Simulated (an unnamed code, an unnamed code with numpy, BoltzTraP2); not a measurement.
Records of electronic-structure calculations.

```xyz
4
Lattice="2.137 -5.940 0.000 2.137 5.940 0.000 0.000 0.000 4.729" Properties=species:S:1:pos:R:3 pbc="T T T" subject="TlBr: polar coupling, polarons and model mobilities" method="DFT LDA, scalar-relativistic, plane waves, PAW" program="unnamed code and the unnamed code with numpy post-processing" settings_of_one_run="cutoff 420 eV, 8×8×6 k-mesh, fixed occupations" cost="3 runs, 4.4 min in all on 2 threads of Intel Xeon 6975P-C (Granite Rapids), shared host (the runs of this entry)" notes="The continuum model cannot tell whether a carrier traps itself on a few atoms, as holes do in many halides and oxides. Two models stand side by side: the polaron model dresses the carrier and counts polar modes alone, while the relaxation-time model keeps the bare mass and adds acoustic and impurity scattering, so their mobilities need not agree. Hellwarth’s formula also reads low where kT is well under the phonon energy, by about 3kT/2ħω. These are closed-form models on parabolic, isotropic bands, good for trends. They leave out intervalley, optical deformation and piezoelectric scattering, so where polar coupling is weak the mobilities can be several times too high, for holes up to ten times. Semilocal functionals usually give gaps that are too small, and light masses that are too light along with them. Spin–orbit coupling is left out, which can shift and split bands of the heavier elements." electron_polaron="α = 1.42, binding 21.4 meV, Hellwarth mobility (polar modes) 115 cm²/Vs at 300 K" hole_polaron="α = 1.83, binding 27.8 meV, Hellwarth mobility (polar modes) 54.1 cm²/Vs at 300 K" electron_mobility_model_300_k_1e17_cm_minus3="147 cm²/Vs" hole_mobility_model_300_k_1e17_cm_minus3="72 cm²/Vs" electron_hydrogenic_level="6.08 meV, effective-mass donor or acceptor, conductivity mass and static constant" electron_bohr_radius="53.8 Å" hole_hydrogenic_level="9.44 meV, effective-mass donor or acceptor, conductivity mass and static constant" hole_bohr_radius="34.7 Å" froehlich_estimate_of_the_gap_shift="-47.9 meV, zero-point, weak-coupling estimate" wannier_exciton_binding="37.4, 3.7 meV, with eps_inf and with eps_static"
Tl    2.137    1.258    3.547
Tl    2.137   -1.258    1.182
Br    2.137   -4.295    1.182
Br    2.137    4.295    3.547
```

[Launcher and loader lines and one remark on files are left out of these logs.]

[Logs are printed without paths, hosts, clocks, repeated set-up lines and the standing remarks that a program may print on its own settings, such as how far it seeks lower states.]

[Hosts, paths, dates, database ids (printed as entryN), source tags and the programs' standing remarks are cut or masked in the printed files.]
